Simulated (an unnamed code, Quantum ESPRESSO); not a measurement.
# RbCl (Pm-3m): phonons by linear response, part 2 of 4

How does RbCl (Pm-3m) vibrate, and is this structure a minimum?

Quantum ESPRESSO 7.5; DFT LDA, scalar-relativistic, plane waves, GBRV ultrasoft pseudopotentials.

So far. Step 2 (A probe with smearing): A gap of 4.5 eV opens on this mesh, so the crystal is taken as an insulator; the start stands at -2.3 GPa. Step 4 (Ground state): The cell stands at 0.002 GPa, close enough for phonons. The relaxed cell has a = 3.783 Å (conventional setting).

## 5. Phonons on a q mesh

Linear response treats each wavevector in the unit cell, with no supercell; the 2×2×2 mesh fixes the range of the force constants to be had.

File ph.in:

```
phonons
&inputph
   prefix = 'x'
   outdir = './tmp'
   fildyn = 'x.dyn'
   tr2_ph = 1.0d-18
   epsil = .true.
   ldisp = .true.
   nq1 = 2
   nq2 = 2
   nq3 = 2
/
```

Command:

```
> OMP_NUM_THREADS=1 mpirun -n 4 ph.x -nk 4 -in ph.in > ph.out
```

Numbers of over 12 decimals in the logs are rounded to 6 here.

The log of the run:

```text
[banners, grids, parts of the stress and lines that vanish by symmetry left out]
[banner, memory and clock lines left out]
Program PHONON v.7.5

     ./tmp/x.save/

     IMPORTANT: XC functional enforced from input :
     Exchange-correlation= PZ
                           (   1   1   0   0   0   0   0)
     Any further DFT definition will be discarded
     Please, verify this is what you really want

     G-vector sticks info

     negative rho (up, down):  7.855E-02 0.000E+00
     Reading collected, re-writing distributed wavefunctions in ./tmp/

     Dynamical matrices for ( 2, 2, 2)  uniform grid of q-points
     (   4 q-points):
       N         xq(1)         xq(2)         xq(3)
       1   0.000000000   0.000000000   0.000000000
       2   0.000000000   0.000000000  -0.500000000
[...]
Number and degeneracy of irreps per q-point
       N         xq(1)         xq(2)         xq(3)   N irreps
       1   0.000000000   0.000000000   0.000000000       2
        3   3
       2   0.000000000   0.000000000  -0.500000000       4
[...]
3   0.000000000  -0.500000000  -0.500000000       4
[...]
4  -0.500000000  -0.500000000  -0.500000000       2
        3   3

     Calculation of q =    0.0000000   0.0000000   0.0000000

     phonons

     bravais-lattice index     =            1
     lattice parameter (alat)  =       7.1487  a.u.
     unit-cell volume          =     365.3302 (a.u.)^3
     number of atoms/cell      =            2
     number of atomic types    =            2
     kinetic-energy cut-off    =      40.0000  Ry
     charge density cut-off    =     240.0000  Ry
     convergence threshold     =      1.0E-18
     beta                      =       0.7000
     number of iterations used =            4
     Exchange-correlation= PZ
                           (   1   1   0   0   0   0   0)

     celldm(1)=    7.14872  celldm(2)=    0.00000  celldm(3)=    0.00000
     celldm(4)=    0.00000  celldm(5)=    0.00000  celldm(6)=    0.00000

     crystal axes: (cart. coord. in units of alat)
               a(1) = (  1.0000  0.0000  0.0000 )
               a(2) = (  0.0000  1.0000  0.0000 )
               a(3) = (  0.0000  0.0000  1.0000 )

     reciprocal axes: (cart. coord. in units 2 pi/alat)
               b(1) = (  1.0000  0.0000  0.0000 )
               b(2) = (  0.0000  1.0000  0.0000 )
               b(3) = (  0.0000  0.0000  1.0000 )

     Atoms inside the unit cell:

     Cartesian axes

     site n.  atom      mass           positions (alat units)
        1  Rb     85.4678   tau(    1) = (    0.00000    0.00000    0.00000  )
        2  Cl     35.4500   tau(    2) = (    0.50000    0.50000    0.50000  )

     Computing dynamical matrix for
                    q = (   0.0000000   0.0000000   0.0000000 )

     49 Sym.Ops. (with q -> -q+G )

     G cutoff =  310.6766  (  22983 G-vectors)     FFT grid: ( 36, 36, 36)
     G cutoff =  207.1178  (  12533 G-vectors)  smooth grid: ( 30, 30, 30)
     number of k points=    20

     PseudoPot. # 1 for Rb read from file:
     ./pseudo/Rb.upf
     Pseudo is Ultrasoft + core correction, Zval =  9.0

     PseudoPot. # 2 for Cl read from file:
     ./pseudo/Cl.upf
     Pseudo is Ultrasoft + core correction, Zval =  7.0

     Mode symmetry, O_h (m-3m)  point group:

     Electric field:
     Dielectric constant
     Born effective charges in two ways

     Atomic displacements:
     There are    2 irreducible representations

     Representation     1      3 modes -  To be done

     Representation     2      3 modes -  To be done

     Alpha used in Ewald sum =   2.4000

     negative rho (up, down):  7.855E-02 0.000E+00

     Electric Fields Calculation

      thresh= 1.000E-02 alpha_mix =  0.700 |ddv_scf|^2 =  1.642E-07

      [... iterations left out ...]
      thresh= 4.005E-10 alpha_mix =  0.700 |ddv_scf|^2 =  1.807E-20

     End of electric fields calculation

          Dielectric constant in cartesian axis

          (       2.913309732       0.000000000       0.000000000 )
          (       0.000000000       2.913309732       0.000000000 )
          (       0.000000000       0.000000000       2.913309732 )

          Effective charges (d Force / dE) in cartesian axis without acoustic sum rule applied (asr)

           atom    1  Rb    Mean Z*:        1.23314
      Ex  (        1.23314        0.00000        0.00000 )
      Ey  (        0.00000        1.23314        0.00000 )
      Ez  (        0.00000        0.00000        1.23314 )
           atom    2  Cl    Mean Z*:       -1.23685
      Ex  (       -1.23685        0.00000        0.00000 )
      Ey  (        0.00000       -1.23685        0.00000 )
      Ez  (        0.00000        0.00000       -1.23685 )

          Effective charges Sum: Mean:       -0.00370
             -0.00370        0.00000        0.00000
              0.00000       -0.00370        0.00000
              0.00000        0.00000       -0.00370

          Effective charges (d Force / dE) in cartesian axis with asr applied:
           atom    1  Rb    Mean Z*:        1.23500
      E*x (        1.23500        0.00000        0.00000 )
      E*y (        0.00000        1.23500        0.00000 )
      E*z (        0.00000        0.00000        1.23500 )
           atom    2  Cl    Mean Z*:       -1.23500
      E*x (       -1.23500        0.00000        0.00000 )
      E*y (        0.00000       -1.23500        0.00000 )
      E*z (        0.00000        0.00000       -1.23500 )

     Representation #   1 modes #   1   2   3

     Self-consistent Calculation

[...]
[... iterations left out ...]
[...]
End of self-consistent calculation

     Convergence has been achieved

     Representation #   2 modes #   4   5   6

     Self-consistent Calculation

[...]
End of self-consistent calculation

     Convergence has been achieved

     Number of q in the star =    1
     List of q in the star:
[...]
Dielectric constant in cartesian axis

          (       2.913309732       0.000000000       0.000000000 )
          (       0.000000000       2.913309732       0.000000000 )
          (       0.000000000       0.000000000       2.913309732 )

          Effective charges (d Force / dE) in cartesian axis without acoustic sum rule applied (asr)

           atom    1  Rb    Mean Z*:        1.23314
      Ex  (        1.23314        0.00000        0.00000 )
      Ey  (        0.00000        1.23314        0.00000 )
      Ez  (        0.00000        0.00000        1.23314 )
           atom    2  Cl    Mean Z*:       -1.23685
      Ex  (       -1.23685        0.00000        0.00000 )
      Ey  (        0.00000       -1.23685        0.00000 )
      Ez  (        0.00000        0.00000       -1.23685 )

          Effective charges Sum: Mean:       -0.00370
             -0.00370        0.00000        0.00000
              0.00000       -0.00370        0.00000
              0.00000        0.00000       -0.00370

          Effective charges (d Force / dE) in cartesian axis with asr applied:
           atom    1  Rb    Mean Z*:        1.23500
      E*x (        1.23500        0.00000        0.00000 )
      E*y (        0.00000        1.23500        0.00000 )
      E*z (        0.00000        0.00000        1.23500 )
           atom    2  Cl    Mean Z*:       -1.23500
      E*x (       -1.23500        0.00000        0.00000 )
      E*y (        0.00000       -1.23500        0.00000 )
      E*z (        0.00000        0.00000       -1.23500 )

          Effective charges (d P / du) in cartesian axis

           atom      1Rb
      Px  (        1.23314        0.00000        0.00000 )
      Py  (        0.00000        1.23314        0.00000 )
      Pz  (        0.00000        0.00000        1.23314 )
           atom      2Cl
      Px  (       -1.23685        0.00000        0.00000 )
      Py  (        0.00000       -1.23685        0.00000 )
      Pz  (        0.00000        0.00000       -1.23685 )

     Diagonalizing the dynamical matrix

     q = (    0.000000000   0.000000000   0.000000000 )

 **************************************************************************
     freq (    1) =      -0.140050 [THz] =      -4.671571 [cm-1]
     freq (    2) =      -0.140050 [THz] =      -4.671571 [cm-1]
     freq (    3) =      -0.140050 [THz] =      -4.671571 [cm-1]
     freq (    4) =       3.610554 [THz] =     120.435124 [cm-1]
     freq (    5) =       3.610554 [THz] =     120.435124 [cm-1]
     freq (    6) =       3.610554 [THz] =     120.435124 [cm-1]
 **************************************************************************

     Mode symmetry, O_h (m-3m)  point group:

     freq (   1-   3) =         -4.7  [cm-1]   --> T_1u G_15  G_4- I
     freq (   4-   6) =        120.4  [cm-1]   --> T_1u G_15  G_4- I

     Calculation of q =    0.0000000   0.0000000  -0.5000000
     [... set-up and bands at k+q left out ...]

     Mode symmetry, D_4h(4/mmm) point group:

     Atomic displacements:
     There are    4 irreducible representations

[...]
Message from routine init_vloc:
     Interpolation table for Vloc re-allocated

     Alpha used in Ewald sum =   2.4000

     negative rho (up, down):  7.855E-02 0.000E+00

     Representation #   1 mode #   1

[...]
Convergence has been achieved

     Representation #   2 modes #   2   3

[...]
Convergence has been achieved

     Representation #   3 mode #   4

[...]
Convergence has been achieved

     Representation #   4 modes #   5   6

[...]
Convergence has been achieved

     Number of q in the star =    3
     List of q in the star:
[...]
Diagonalizing the dynamical matrix

     q = (    0.000000000   0.000000000  -0.500000000 )

[...]
freq (    1) =       1.813697 [THz] =      60.498410 [cm-1]
     freq (    2) =       1.813697 [THz] =      60.498410 [cm-1]
     freq (    3) =       3.144796 [THz] =     104.899108 [cm-1]
     freq (    4) =       3.144796 [THz] =     104.899108 [cm-1]
     freq (    5) =       3.395101 [THz] =     113.248365 [cm-1]
     freq (    6) =       5.029565 [THz] =     167.768219 [cm-1]
[...]
Mode symmetry, D_4h(4/mmm) point group:

     freq (   1-   2) =         60.5  [cm-1]   --> E_u  X_5' M_5'
     freq (   3-   4) =        104.9  [cm-1]   --> E_g  X_5  M_5
     freq (   5-   5) =        113.2  [cm-1]   --> A_2u X_4' M_4'
     freq (   6-   6) =        167.8  [cm-1]   --> A_1g X_1  M_1

     Calculation of q =    0.0000000  -0.5000000  -0.5000000
     [... set-up and bands at k+q left out ...]

     Mode symmetry, D_4h(4/mmm) point group:

     Atomic displacements:
     There are    4 irreducible representations

[...]
Alpha used in Ewald sum =   2.4000

     negative rho (up, down):  7.855E-02 0.000E+00

     Representation #   1 mode #   1

[...]
Convergence has been achieved

     Representation #   2 mode #   2

[...]
Convergence has been achieved

     Representation #   3 modes #   3   4

[...]
Convergence has been achieved

     Representation #   4 modes #   5   6

[...]
Convergence has been achieved

     Number of q in the star =    3
     List of q in the star:
[...]
3  -0.500000000   0.000000000  -0.500000000

     Diagonalizing the dynamical matrix

     q = (    0.000000000  -0.500000000  -0.500000000 )

[...]
freq (    1) =       1.662744 [THz] =      55.463155 [cm-1]
     freq (    2) =       2.365790 [THz] =      78.914275 [cm-1]
     freq (    3) =       2.365790 [THz] =      78.914275 [cm-1]
     freq (    4) =       2.870249 [THz] =      95.741191 [cm-1]
     freq (    5) =       4.467381 [THz] =     149.015782 [cm-1]
     freq (    6) =       4.467381 [THz] =     149.015782 [cm-1]
[...]
Mode symmetry, D_4h(4/mmm) point group:

     freq (   1-   1) =         55.5  [cm-1]   --> A_2u X_4' M_4'
     freq (   2-   3) =         78.9  [cm-1]   --> E_u  X_5' M_5'
     freq (   4-   4) =         95.7  [cm-1]   --> B_1u X_2' M_2'
     freq (   5-   6) =        149.0  [cm-1]   --> E_u  X_5' M_5'

     Calculation of q =   -0.5000000  -0.5000000  -0.5000000
     [... set-up and bands at k+q left out ...]

     Mode symmetry, O_h (m-3m)  point group:

     Atomic displacements:
     There are    2 irreducible representations

     Representation     1      3 modes -  To be done

     Representation     2      3 modes -  To be done

     Alpha used in Ewald sum =   2.4000

     negative rho (up, down):  7.855E-02 0.000E+00

     Representation #   1 modes #   1   2   3

     Self-consistent Calculation

[...]
[... iterations left out ...]
[...]
End of self-consistent calculation

     Convergence has been achieved

     Representation #   2 modes #   4   5   6

     Self-consistent Calculation

      thresh= 1.000E-02 alpha_mix =  0.700 |ddv_scf|^2 =  1.305E-06

      [... iterations left out ...]
      thresh= 1.421E-10 alpha_mix =  0.700 |ddv_scf|^2 =  1.213E-20

     End of self-consistent calculation

     Convergence has been achieved

     Number of q in the star =    1
     List of q in the star:
          1  -0.500000000  -0.500000000  -0.500000000

     Diagonalizing the dynamical matrix

     q = (   -0.500000000  -0.500000000  -0.500000000 )

 **************************************************************************
     freq (    1) =       2.589780 [THz] =      86.385764 [cm-1]
     freq (    2) =       2.589780 [THz] =      86.385764 [cm-1]
     freq (    3) =       2.589780 [THz] =      86.385764 [cm-1]
     freq (    4) =       4.332365 [THz] =     144.512140 [cm-1]
     freq (    5) =       4.332365 [THz] =     144.512140 [cm-1]
     freq (    6) =       4.332365 [THz] =     144.512140 [cm-1]
 **************************************************************************

     Mode symmetry, O_h (m-3m)  point group:

     freq (   1-   3) =         86.4  [cm-1]   --> T_1u G_15  G_4-
     freq (   4-   6) =        144.5  [cm-1]   --> T_2g G_25' G_5+
```

Read from the output:

```
miss of the charge sum rule                                        : 0.003710 e
largest acoustic frequency at the zone centre before the sum rule  : -4.67 cm⁻¹
highest optical zone-centre mode (no LO-TO term)                   : 120.4 cm⁻¹
lowest optical zone-centre mode                                    : 120.4 cm⁻¹
mean high-frequency dielectric constant                            : 2.913
largest Born charge in size (third of the trace)                   : 1.237 e
lowest mode on the q mesh (acoustic ones at the zone centre apart) : 55.46 cm⁻¹
```

Frequencies (cm⁻¹) at each irreducible wavevector; negative means imaginary. Frequencies by wavevector:

```csv
q (fractions),star,mode 1,mode 2,mode 3,mode 4,mode 5,mode 6
0 0 0,1,-4.67,-4.67,-4.67,120.4,120.4,120.4
0 0 -0.5,3,60.5,60.5,104.9,104.9,113.2,167.8
0 -0.5 -0.5,3,55.46,78.91,78.91,95.74,149,149
-0.5 -0.5 -0.5,1,86.39,86.39,86.39,144.5,144.5,144.5
```

Optical modes; normalised displacements of the dynamical-matrix file. The modes at Γ (shares of kinetic energy by element, %):

```csv
mode,frequency (cm⁻¹),symmetry,Rb %,Cl %
1,120.4,T1u,29,71
2,120.4,T1u,29,71
3,120.4,T1u,29,71
```

Displacements in mode 3 (120.4 cm⁻¹), the largest set to 1:
```
Rb1 -0.42  0.00  0.00
Cl2  1.00  0.00  0.00
```

Born charge (rows field, columns displacement), before the sum rule (e), principal values of the symmetric part by kind of site:

```csv
atom,atoms with these values,low,middle,high,mean
Rb1,1,1.23,1.23,1.23,1.23
Cl2,1,-1.24,-1.24,-1.24,-1.24
```

In full for Cl2:

```
-1.24  0.00  0.00
 0.00 -1.24  0.00
 0.00  0.00 -1.24
```

High-frequency dielectric tensor:

```
2.91 0.00 0.00
0.00 2.91 0.00
0.00 0.00 2.91
```

The acoustic modes at Γ come out as far as 4.7 cm⁻¹ from zero, where they should vanish, a small numerical error; the Born charges miss their sum rule by 0.0037 e, which is good.

## 6. Fourier transform to real space

The dynamical matrices of the mesh are Fourier-transformed to force constants in real space, after the long-range dipole part is taken out.

File q2r.in:

```
&input
   fildyn = 'x.dyn'
   zasr = 'simple'
   flfrc = 'x.fc'
/
```

Command:

```
> q2r.x < q2r.in > q2r.out
```

The log of the run:

```text
[banners, grids, parts of the stress and lines that vanish by symmetry left out]
[banner, memory and clock lines left out]
Program Q2R v.7.5

  reading grid info from file x.dyn0

  reading force constants from file x.dyn1
 macroscopic fields = T
   2.91331   0.00000   0.00000
   0.00000   2.91331   0.00000
[...]
na=            1
[...]
na=            2
[...]
0.00000  -1.23685   0.00000
   0.00000   0.00000  -1.23685
  alpha Ewald:    1.294486
  nqs=            1
 q=   0.00000000  0.00000000  0.00000000
  reading force constants from file x.dyn2
  alpha Ewald:    1.294486
  nqs=            3
 q=   0.00000000  0.00000000 -0.50000000
[...]
reading force constants from file x.dyn3
  alpha Ewald:    1.294486
  nqs=            3
[...]
q=  -0.50000000  0.00000000 -0.50000000
  reading force constants from file x.dyn4
  alpha Ewald:    1.294486
  nqs=            1
 q=  -0.50000000 -0.50000000 -0.50000000

      q-space grid ok, #points =    8

      fft-check success (sum of imaginary terms < 10^-12)
```

## 7. Dispersion

From the force constants any wavevector is cheap; points of the mesh come back as solved, but for the sum rule and, in polar crystals, the LO-TO term at Γ; the rest is interpolation.

File matdyn.in:

```
&input
   asr = 'simple'
   flfrc = 'x.fc'
   flfrq = 'x.freq'
   flvec = 'x.modes'
   q_in_band_form = .true.
   q_in_cryst_coord = .true.
/
8
  0.0000000   0.0000000   0.0000000  12  ! GAMMA
  0.0000000   0.5000000   0.0000000  12  ! X
  0.5000000   0.5000000   0.0000000  12  ! M
  0.0000000   0.0000000   0.0000000  12  ! GAMMA
  0.5000000   0.5000000   0.5000000  12  ! R
  0.0000000   0.5000000   0.0000000   1  ! X
  0.5000000   0.5000000   0.5000000  12  ! R
  0.5000000   0.5000000   0.0000000   1  ! M
```

Command:

```
> matdyn.x -in matdyn.in > matdyn.out
```

The log of the run:

```text
[banner, memory and clock lines left out]
Program MATDYN v.7.5

 mass for atomic type   1 not given; uses mass from file x.fc
 mass for atomic type   2 not given; uses mass from file x.fc
```

Read from the output:

```yaml
lowest_frequency_on_the_path: 0 cm⁻¹
```

Matdyn.x, sum rule simple. The phonon branches at the labelled points (cm⁻¹):

```csv
point,branch 1,branch 2,branch 3,branch 4,branch 5,branch 6
Γ,0,0,0,121,121,183
halfway,39,39,75,114,114,178
X,61,61,105,105,113,168
halfway,58,75,95,101,132,156
M,56,79,79,96,149,149
halfway,48,57,89,108,136,156
Γ,0,0,0,121,121,183
halfway,64,64,90,130,130,145
R,86,86,86,145,145,145
halfway,73,73,88,121,133,151
X,61,61,105,105,113,168
jump to R,86,86,86,145,145,145
halfway,73,82,82,123,147,147
M,56,79,79,96,149,149
```

The phonon branches as a text plot (rows in cm⁻¹):

```
    179 |*****                  *****
    172 |     ***             **     *                   *
    164 |        **          *                         **
    156 |          **                 *              **
    149 |            ********          *        *****      ******
    141 |            *     **           ***********       **
    134 |           *        *           **      ****
    126 |          *          ***   *****          * **     **
    118 |***      *           ******                ** *
    111 |   ******           *                        * **    *
    103 |     *******     ***                          ***     *
     95 |          * ***** **                        **         *
     88 |    *      **   **            ****   *******     **
     80 |           ******   *            ****  ****       ******
     72 |   *      *      **          *  *         ***       *
     65 |        **         * *      *  *             ***     *
     57 |     **************           *                **     **
     50 |  *                ** *      *
     42 |   **               **     *
     34 |                     ***    *
     27 | **                   *    *
     19 |                       ** *
     11 |**                      * *
      4 |*                        *
         Γ      X      M          Γ            R        X|R     M
```

All branches are real along the path.

(Continued in part 3 of 4.)

[Host names and launcher messages were left out of these logs when they were recorded.]

[Logs are printed without paths, hosts, clocks, repeated set-up lines and the standing remarks that a program may print on its own settings, such as how far it seeks lower states.]

[Hosts, paths, dates, database ids (printed as entryN), source tags and the programs' standing remarks are cut or masked in the printed files.]
